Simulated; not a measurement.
System: NaFeAs, space group P4/nmm.

```cif
data_structure
_symmetry_space_group_name_H-M 'P 1'
_symmetry_Int_Tables_number 1
_cell_length_a 3.8768
_cell_length_b 7.7535
_cell_length_c 7.3222
_cell_angle_alpha 90.000
_cell_angle_beta 90.000
_cell_angle_gamma 90.000
_cell_volume 220.09
loop_
_atom_site_label
_atom_site_type_symbol
_atom_site_fract_x
_atom_site_fract_y
_atom_site_fract_z
_atom_site_occupancy
Na1 Na 0.00000 0.25000 0.35718 1
Na2 Na 0.00000 0.75000 0.35718 1
Na3 Na 0.50000 0.00000 0.64282 1
Na4 Na 0.50000 0.50000 0.64282 1
Fe5 Fe 0.00000 0.00000 0.00000 1
Fe6 Fe 0.00000 0.50000 0.00000 1
Fe7 Fe 0.50000 0.25000 0.00000 1
Fe8 Fe 0.50000 0.75000 0.00000 1
As9 As 0.50000 0.00000 0.21372 1
As10 As 0.50000 0.50000 0.21372 1
As11 As 0.00000 0.25000 0.78628 1
As12 As 0.00000 0.75000 0.78628 1
```

Method: PBE; plane-wave spin-polarised DFT, collinear, default PAW files, self-consistent single point. Run with cutoff 420 eV, 12×6×6 k-mesh, Fermi-Dirac occupations, smearing width 0.15 eV, search for lower states off, initial order antiferro q=(0,1/2,0) +-+-, supercell matrix ([1, 0, 0], [0, 2, 0], [0, 0, 1]), start orbitals atoms, PAW set soft 2, starting moments 0 0 0 0 2.8 -2.8 2.8 -2.8 0 0 0 0 μB. Functional: PBE. The cell is a computed entry of a database, at its computed volume; whether it is the phase that this substance takes at low temperature was not checked, so the results belong to this structure alone. The program's own search for lower states was off in the run that this rests on.

Q: What does the calculation give for the site moment?

Opposed moments of equal size cancel, so the cell has no net moment. Symmetry leaves 3 kinds of site among the 12 atoms, and equivalent atoms carry values of equal size. Of the site moment by atom, the largest in size is 2.34 μB, on Fe5.

Site moment by atom:

| atom | site moment (μB) |
| --- | --- |
| Na1 | 0.00 |
| Na2 | 0.00 |
| Na3 | 0.00 |
| Na4 | 0.00 |
| Fe5 | 2.34 |
| Fe6 | -2.34 |
| Fe7 | 2.34 |
| Fe8 | -2.34 |
| As9 | -0.01 |
| As10 | 0.01 |
| As11 | -0.01 |
| As12 | 0.01 |

Measured cost: 52 s on 4 threads of Arm Neoverse V2, shared host (SCF, PBE, spin-polarised, NaFeAs, 12 atoms, k-mesh 12×6×6, cutoff 420 eV).

[Logs and program files are shortened in this print: banners, set-up blocks, solver, clock and traceback lines can be left out without a mark of their own.]

[Logs are printed without paths, hosts, clocks, repeated set-up lines and the standing remarks that a program may print on its own settings, such as how far it seeks lower states.]

[Hosts, paths, dates, database ids (printed as entryN), source tags and the programs' standing remarks are cut or masked in the printed files.]

[Where a cell is said to come from a database of computed structures, the database is the Materials Project.]
